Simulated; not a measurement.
# Al2Pt: valence-band photoemission, part 4 of 4

Aim: the valence spectrum of Al2Pt from He I to hard X-rays, and which orbitals make each feature.

DFT, PBEsol, plane-wave PAW, default files, scalar-relativistic (the session's first sound run).

So far. Step 3 (With spin–orbit coupling): Of the bands kept, 6 cross the Fermi level on this path (spinor bands, one electron each). Step 6 (Another volume): Of the bands kept, 3 cross the Fermi level on this path.

The database entry behind the starting cell differs from later determinations by our own check (0.1 to 0.3 % short, probably kX units), so it need not match the best structure at ambient conditions.

## Step 7: Other settings

This step: DFT, PBEsol, plane-wave PAW, default files, scalar-relativistic; changed: scf.algorithm = "density_mixing", hamiltonian.pseudopotentials = {"kind": "nc", "accuracy": "standard"}, scf.lower_state_search = "full".

Other settings are tried.

File input.yaml:

```yaml
crystal:
  lattice:
    - [0.0, 2.955, 2.955]
    - [2.955, 0.0, 2.955]
    - [2.955, 2.955, 0.0]
  atoms:
    - { symbol: Pt, position: [0.0, 0.0, 0.0] }
    - { symbol: Al, position: [0.75, 0.75, 0.75] }
    - { symbol: Al, position: [0.25, 0.25, 0.25] }
kpoints:
  mp_grid: { grid: [12, 12, 12] }
scf:
  occupations: { method: fermi_dirac, width: 0.05 }
  n_extra_bands: 10
  algorithm: density_mixing
  lower_state_search: full
hamiltonian:
  xc: pbesol
  pseudopotentials: { kind: nc, accuracy: standard }
output:
  forces: true
  stress: true
  dos:
    projected: true
    de: 0.05
    e_range: [-30, 12]
    nscf_kmesh: { grid: [18, 18, 18] }
```

Command:

```console
$ dft run input.yaml --threads 2 --pin off --max-ram 4096MiB --backend cpu --events-out ev --progress --plain --runs-dir out
```

Numbers of over 12 decimals in the logs are rounded to 6 here.

What it wrote:

```text
scf.n_extra_bands = 10 over 12 filled bands (N_el = 24.0): the run solves 22 bands
the run goes by scf.lower_state_search full: where its kind and settings allow, a search for a lower-energy state can add stability tests and further SCF calculations, which can take many times as long as the SCF (see the manual's entry of the key); standard usually adds fewer, off none
Engine: dft, x86_64-unknown-linux-gnu
Pseudopotentials: kind: nc
Pseudopotential: Pt, nc, valence charge 18, recommended cutoff 1142.878222 eV (normal), Pt.nc.paw (PseudoDojo's, or run here from an input of PseudoDojo's; its table is named by hamiltonian.pseudopotentials.accuracy)
Pseudopotential: Al, nc, valence charge 3, recommended cutoff 544.227725 eV (normal), Al.nc.paw (PseudoDojo's, or run here from an input of PseudoDojo's; its table is named by hamiltonian.pseudopotentials.accuracy)
Functional definition: PBEsol
  exchange = pbesol_x
  correlation = pbesol_c
Crystal: 3 atoms, lattice volume = 51.606 Å³
Basis set: ecut = 1142.878222 eV, 4573 PW (Γ), exchange–correlation on 96×96×96 points (8 copies of the dense FFT grid, shifted against one another)
Bands: 22, of which v1, the nominal top of the filled ones, is band 12 counted from 1 (11 counted from 0)
Symmetry: 48 space group operations
Space group: Fm-3m (ITA 225), of the structure as read, at distance tolerance 3.7e-5 Å
k-points: 72 of 1728
Non-local potential: Pt, projectors of the file, l = 0: 2, l = 1: 2, l = 2: 2, l = 3: 2
Non-local potential: Al, projectors of the file, l = 0: 2, l = 1: 2, l = 2: 2
Initial density: superposition of atomic densities (chi_scale 0.1, normalization cell, long waves kept (reshape's long-wave potential 0.00 eV rms))
Initial wavefunctions: pseudopotential atomic-orbital guess
Functional: x = pbesol(κ = 0.804, μ = 0.123457), c = pbesol(β = 0.046)
SCF iter   1: F=—  HF=-3682.724878 eV  |F-HF|=—  |Δ(HF+E_count)|=         —  Δρ=9.80e-2  dr2=5.69e0  ethr=3.10e-3  ⟨swp⟩=5.7  Hψ=8095  notcnv=0  defer=45
preconditioner: auto → Kerker (q_TF=auto, 2.401 Å⁻¹)  [metal: Δε(μ)=0.033 eV  Ē_g=11.349 eV  σ=0.050 eV  W_gap=0.16  n_scr=14 (ndim 8)  ℏωp=20.7 eV  f_vac=0.000  D(μ)=1.53/eV (n_scr^D=14)]
SCF iter   2: F=—  HF=-3681.512962 eV  |F-HF|=—  |Δ(HF+E_count)|=    1.21e0  Δρ=2.21e-2  dr2=1.36e-1  ethr=3.10e-3  ⟨swp⟩=2.8  Hψ=3610  notcnv=0  defer=216
SCF iter   3: F=—  HF=-3681.498735 eV  |F-HF|=—  |Δ(HF+E_count)|=   1.42e-2  Δρ=1.19e-2  dr2=5.09e-2  ethr=5.66e-4  ⟨swp⟩=1.0  Hψ=2088  notcnv=0  defer=216
SCF iter   4: F=—  HF=-3681.489365 eV  |F-HF|=—  |Δ(HF+E_count)|=   9.37e-3  Δρ=1.27e-3  dr2=1.29e-3  ethr=2.12e-4  ⟨swp⟩=2.0  Hψ=1861  notcnv=0  defer=216
SCF iter   5: F=—  HF=-3681.489367 eV  |F-HF|=—  |Δ(HF+E_count)|=   2.03e-6  Δρ=4.96e-4  dr2=1.62e-4  ethr=5.38e-6  ⟨swp⟩=2.4  Hψ=1863  notcnv=0  defer=216
SCF iter   6: F=—  HF=-3681.489413 eV  |F-HF|=—  |Δ(HF+E_count)|=   4.57e-5  Δρ=1.26e-4  dr2=1.04e-5  ethr=6.77e-7  ⟨swp⟩=2.1  Hψ=1802  notcnv=0  defer=216
SCF iter   7: F=—  HF=-3681.489307 eV  |F-HF|=—  |Δ(HF+E_count)|=   1.06e-4  Δρ=2.16e-5  dr2=2.19e-7  ethr=4.33e-8  ⟨swp⟩=2.2  Hψ=1947  notcnv=0  defer=216
SCF iter   8: F=-3681.489307 eV  HF=-3681.489307 eV  |F-HF|=4.95e-10  |Δ(HF+E_count)|=   8.60e-8  Δρ=2.39e-6  dr2=3.08e-9  ethr=4.17e-10  ⟨swp⟩=10.7  Hψ=8761  notcnv=0
SCF 1 converged in 8 iterations: F = -3681.489307 eV  dr2 = 3.08e-9
Symmetry: 1 space group operations
k-points: 868 of 1728 (time reversal used)
[...]
eigensolver tolerance schedule: the retry pair's looser diagonalisation over-reported the residual by 9079.09 of it (diagonalisation noise at 0.62 of the residual, at the tolerance the schedule requests for it); recorded, not acted on — ethr = c·dr2/N_el stays at c = 1.0e-1
[...]
```

It took 2.2 min on 2 threads of AMD EPYC 7R43, shared host; peak memory 2.4 GiB.

The run was cut off at the time limit after its SCF cycle had converged; no result of it is taken.

## Step 8: Other settings: scf.occupations.width = 0.15

This step: DFT, PBEsol, plane-wave PAW, default files, scalar-relativistic; changed: scf.occupations.width = 0.15.

Some settings are changed to see whether the read-outs move.

input.yaml, the sections that differ from step 7:

```yaml
scf:
  occupations: { method: fermi_dirac, width: 0.15 }
  n_extra_bands: 10
hamiltonian:
  xc: pbesol
  pseudopotentials: { kind: paw }
# crystal, kpoints, output: as in step 7
```

What it wrote:

```text
[...]
Crystal: 3 atoms, lattice volume = 51.606 Å³
Basis set: ecut = 420 eV, 965 PW (Γ), exchange–correlation on 60×60×60 points (8 copies of the dense FFT grid, shifted against one another)
Bands: 22, of which v1, the nominal top of the filled ones, is band 12 counted from 1 (11 counted from 0)
Symmetry: 48 space group operations
[...]
k-points: 72 of 1728
[...]
SCF iter   1: F=—  HF=-13435.556671 eV  |F-HF|=—  |Δ(HF+E_count)|=         —  Δρ=2.28e-3  dr2=3.71e-3  ethr=1.77e-3  ⟨swp⟩=5.6  Hψ=7924  notcnv=0  defer=22
[...]
SCF iter   6: F=-13435.556251 eV  HF=-13435.556251 eV  |F-HF|=2.93e-8  |Δ(HF+E_count)|=   2.13e-9  Δρ=8.40e-6  dr2=4.06e-8  ethr=4.17e-10  ⟨swp⟩=8.3  Hψ=7012  notcnv=0
SCF 1 converged in 6 iterations: F = -13435.556251 eV  dr2 = 4.06e-8
[...]
SCF converged after 6 iterations
Free energy (F): -13435.556251 eV
[...]
Internal energy: -13435.467646 eV  (E = F + TS)
E sigma→0 (E₀):  -13435.511949 eV
Entropy (-TS):   -0.088606 eV (-29.535 meV/atom)
Fermi energy:    11.294607 eV
[...]
--- Stress (GPa, compression-positive) ---
       -0.863635       0.000000      -0.000000
        0.000000      -0.863635       0.000000
       -0.000000       0.000000      -0.863635
  P = ⅓ Tr σ = -0.8636 GPa (-8.636 kbar)
--- Band table (eV; the first three rows and the last of 72) ---
  k-point 0: bands = [... 8 lower, 7.5694, 7.5694, 14.2608, 15.0695, 15.0695, 15.0695, 16.6997, 16.6997, ... 6 higher]
  k-point 1: bands = [... 8 lower, 7.5576, 7.5576, 13.7587, 14.4829, 14.7979, 14.7979, 17.0078, 17.0078, ... 6 higher]
  k-point 2: bands = [... 8 lower, 7.5383, 7.5383, 12.0380, 14.2176, 14.2176, 14.7396, 16.9940, 17.0491, ... 6 higher]
  k-point 71: bands = [... 8 lower, 7.4819, 8.0063, 8.4910, 8.4910, 10.3840, 16.4835, 16.4835, 17.3867, ... 6 higher]
```

Wall time 9.9 s (2 threads); peak memory 0.42 GiB; 19 s of CPU time.

This step gave:

- free energy: -13435.5563 eV
- energy at zero smearing: -13435.5119 eV
- smearing term TS: 0.08861 eV
- Fermi energy: 11.29 eV
- pressure: -0.8636 GPa
- DOS at the Fermi level: 1.195 states/eV/cell

Side by side:

| quantity | this run | base run | difference |
| --- | --- | --- | --- |
| DOS at the Fermi level (states/eV/cell) | 1.1954 | 1.2005 | -0.00510 |

The free energy moves by 13.2 meV an atom against the base run, the DOS at the Fermi level from 1.20 to 1.20 states/eV.

## Step 9: Results

```yaml
least_gap_on_the_mesh_and_the_path: under 0.05 eV or none
strongest_listed_peak_within_13_ev_of_the_zero_at_1486p7_ev: 3.5 eV binding, mostly Pt 5d
strongest_listed_peak_within_13_ev_of_the_zero_at_21p2_ev: 3.5 eV binding, mostly Pt 5d
pt_5d_centre_of_the_filled_part: -4.11 eV (9.1 states an atom)
pbesol_11_s_on_2_threads: no clear gap, highest Al Kα peak within 13 eV at 3.5 eV (Pt 5d)
spin_orbit_2_min_on_2_threads: no clear gap, highest Al Kα peak within 13 eV at 4.0 eV (Pt 5d)
lda_12_s_on_2_threads: no clear gap, highest Al Kα peak within 13 eV at 3.7 eV (Pt 5d)
rpbe_15_s_on_2_threads: no clear gap, highest Al Kα peak within 13 eV at 3.6 eV (Pt 5d)
volume_x_0p96_11_s_on_2_threads: no clear gap, highest Al Kα peak within 13 eV at 3.8 eV (Pt 5d)
other_settings_2_9p9_s_on_2_threads: no clear gap, highest Al Kα peak within 13 eV at 3.7 eV (Pt 5d)
```

**Reading.** Al2Pt is without a gap at the base level, and its valence spectrum changes with photon energy as the shells' cross sections do. At 21.2 eV the valence spectrum has its highest listed peaks within 10.8 eV at 3.5 eV (Pt 5d), 3.9 eV (Pt 5d), 4.8 eV (Pt 5d) and 6.0 eV (Pt 5d). At 1486.7 eV the valence spectrum has its highest listed peaks within 11.2 eV at 3.5 eV (Pt 5d), 3.9 eV (Pt 5d), 4.8 eV (Pt 5d) and 6.0 eV (Pt 5d). The shell named is the one with most of the intensity, cross sections included, not always the one with most states there. At 21.2 eV the area is led by Pt 5d (98 %), at 5950 eV by Pt 5d (95 %). These are Kohn–Sham levels; self-energy shifts and satellites are missing. Each run has its own recipe for the spectra (widths, photon energies, in some runs the light), so peak heights and places can differ between runs for that reason too.

[Logs are printed without paths, hosts, clocks, repeated set-up lines and the standing remarks that a program may print on its own settings, such as how far it seeks lower states.]

[Hosts, paths, dates, database ids (printed as entryN), source tags and the programs' standing remarks are cut or masked in the printed files.]

[Maps of the electrostatic potential energy from the program leave out the sawtooth potential of an applied field or a dipole correction, so their vacuum need not be flat; work functions include it.]

[Peak lists hold at most the 14 tallest peaks of each spectrum; further lines can be left out.]
